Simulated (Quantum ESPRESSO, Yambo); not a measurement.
Two runs on InF3 (R-3c).

It takes space group R-3c (No. 167, trigonal). Conventional cell: a = 5.204 Å, b = 5.204 Å, c = 14.723 Å, α = 90.00°, β = 90.00°, γ = 120.00°. In has 6 F at 2.08 Å nearest. Nearest to F lie 2 In at 2.08 Å. Farther neighbours and most contacts between anions are not listed.

```
In F
1.0
     2.60214    1.50235    4.90751
    -2.60214    1.50235    4.90751
     0.00000   -3.00469    4.90751
In F
2 6
Direct
  0.50000 0.50000 0.50000
  0.00000 0.00000 0.00000
  0.39571 0.75000 0.10429
  0.75000 0.10429 0.39571
  0.89571 0.60429 0.25000
  0.25000 0.89571 0.60429
  0.60429 0.25000 0.89571
  0.10429 0.39571 0.75000
```

The cell and positions are those that the Materials Project relaxed with its own functionals (PBE, PBE+U or r2SCAN), kept fixed.

The first (Yambo, G0W0 on LDA, norm-conserving files, 4×4×4 mesh, 133 bands, screening to 95.2 eV, Godby-Needs plasmon pole) moved the gap on the mesh from 4.01 eV to 7.80 eV.

Question: What gap does the second give (Yambo, one-shot COHSEX on LDA, norm-conserving files, 4×4×4 mesh, 133 bands, screening to 95.2 eV, static)?

8.77 eV, that is +0.97 eV from the first. The static limit lacks the factor Z and usually overshoots.

In the one-shot COHSEX run levels were corrected at 2 k points alone, so a gap called «on the mesh» is the least over those, and an edge elsewhere would be missed.

The many-body steps are scalar-relativistic: spin-orbit coupling is not in them.

Measured cost of this study's runs, whether or not they are used above (LDA, InF3, 8 atoms, cutoff 80 Ry), on shared hosts:

| program | run | k-mesh | bands | hardware | wall time |
| --- | --- | --- | --- | --- | --- |
| Quantum ESPRESSO's pw.x | SCF | 6×6×6 | – | 4 MPI ranks of Arm Neoverse V2 | 65 s |
| Quantum ESPRESSO's pw.x | states at fixed density | 4×4×4 | 265 | 4 MPI ranks of Arm Neoverse V2 | 92 s |

Each time is that of one step. Some steps read the files of earlier runs, which need not all be listed here.

[Paths, hosts, dates, memory and timing lines, banners, echoed tables and standing remarks are left out of the program output.]

[Logs are printed without paths, hosts, clocks, repeated set-up lines and the standing remarks that a program may print on its own settings, such as how far it seeks lower states.]

[Runs of the session that timed out or met a known fault of the program may be left out.]

[Hosts, paths, dates, database ids (printed as entryN), source tags and the programs' standing remarks are cut or masked in the printed files.]

[This study's Quantum ESPRESSO runs used version 7.5.]
